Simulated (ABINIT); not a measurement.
Two runs on LiBr (P6_3mc).

It takes space group P6_3mc (No. 186, hexagonal). The conventional cell has a = 4.140 Å, b = 4.140 Å, c = 6.693 Å, α = 90.00°, β = 90.00°, γ = 120.00°. Nearest to Li lie 4 Br at 2.52 to 2.54 Å. Nearest to Br lie 4 Li at 2.52 to 2.54 Å. Farther neighbours and most contacts between anions are not listed.

```
Li Br
1.0
     4.13987    0.00000    0.00000
    -2.06994    3.58523    0.00000
     0.00000    0.00000    6.69329
Li Br
2 2
Cartesian
  2.0699 1.1951 5.8692
  0.0000 2.3902 2.5225
  2.0699 1.1951 3.3341
  0.0000 2.3902 6.6807
```

The cell and positions are those that the Materials Project relaxed with its own functionals (PBE, PBE+U or r2SCAN), kept fixed. This is not the form that LiBr usually takes at ambient conditions.

The first (ABINIT, G0W0 on LDA, norm-conserving files, 3×3×2 mesh, 75 bands, screening to 106.1 eV, Godby-Needs plasmon pole) moved the gap on the mesh from 4.63 eV to 7.05 eV.

Question: What gap does the second give (ABINIT, evGW0 on LDA, norm-conserving files, 3×3×2 mesh, 75 bands, screening to 106.1 eV, Godby-Needs plasmon pole, carried to self-consistency)?

7.40 eV, that is +0.35 eV from the first. Updating the levels in G widens the gap a little.

The 3×3×2 mesh is coarse for this cell, which bears on the long-range parts of exchange and screening.

The many-body steps are scalar-relativistic: spin-orbit coupling is not in them.

Measured cost of this study's runs, whether or not they are used above (ABINIT, LDA, LiBr, 4 atoms, cutoff 33 Ha), all on 4 MPI ranks of Intel Xeon Platinum 8259CL at 2.50GHz (Skylake/Cascade Lake), shared host:

| run | k-mesh | bands | screening cutoff | frequencies | runs | wall time |
| --- | --- | --- | --- | --- | --- | --- |
| SCF | 6×6×4 | – | – | – | 1 | 45 s |
| states at fixed density | 3×3×2 | 81 | – | – | 1 | 56 s |
| screening | 3×3×2 | 75 | 3.9 Ha | plasmon pole | 1 | 26 s |
| G0W0 self-energy | 3×3×2 | 75 | 3.9 Ha | plasmon pole | 1 | 8 s |
| evGW0 self-energy, one cycle | 3×3×2 | 75 | 3.9 Ha | plasmon pole | 3 | 1.8 to 1.9 min each |

Each time is that of one step. Some steps read the files of earlier runs, which need not all be listed here.

[Paths, hosts, dates, memory and timing lines, banners, echoed tables and standing remarks are left out of the program output.]

[Logs are printed without paths, hosts, clocks, repeated set-up lines and the standing remarks that a program may print on its own settings, such as how far it seeks lower states.]

[Runs of the session that timed out or met a known fault of the program may be left out.]

[Hosts, paths, dates, database ids (printed as entryN), source tags and the programs' standing remarks are cut or masked in the printed files.]

[G0W0 gaps are taken among the corrected bands and points alone; a level outside them can change the order at an edge.]

[Where the unnamed code stands beside ABINIT at settings called matched, ABINIT's density can come from a denser mesh and the files from another edition; pairs whose starting gaps differed by over 0.03 eV were left out, so agreement reads better than it is.]
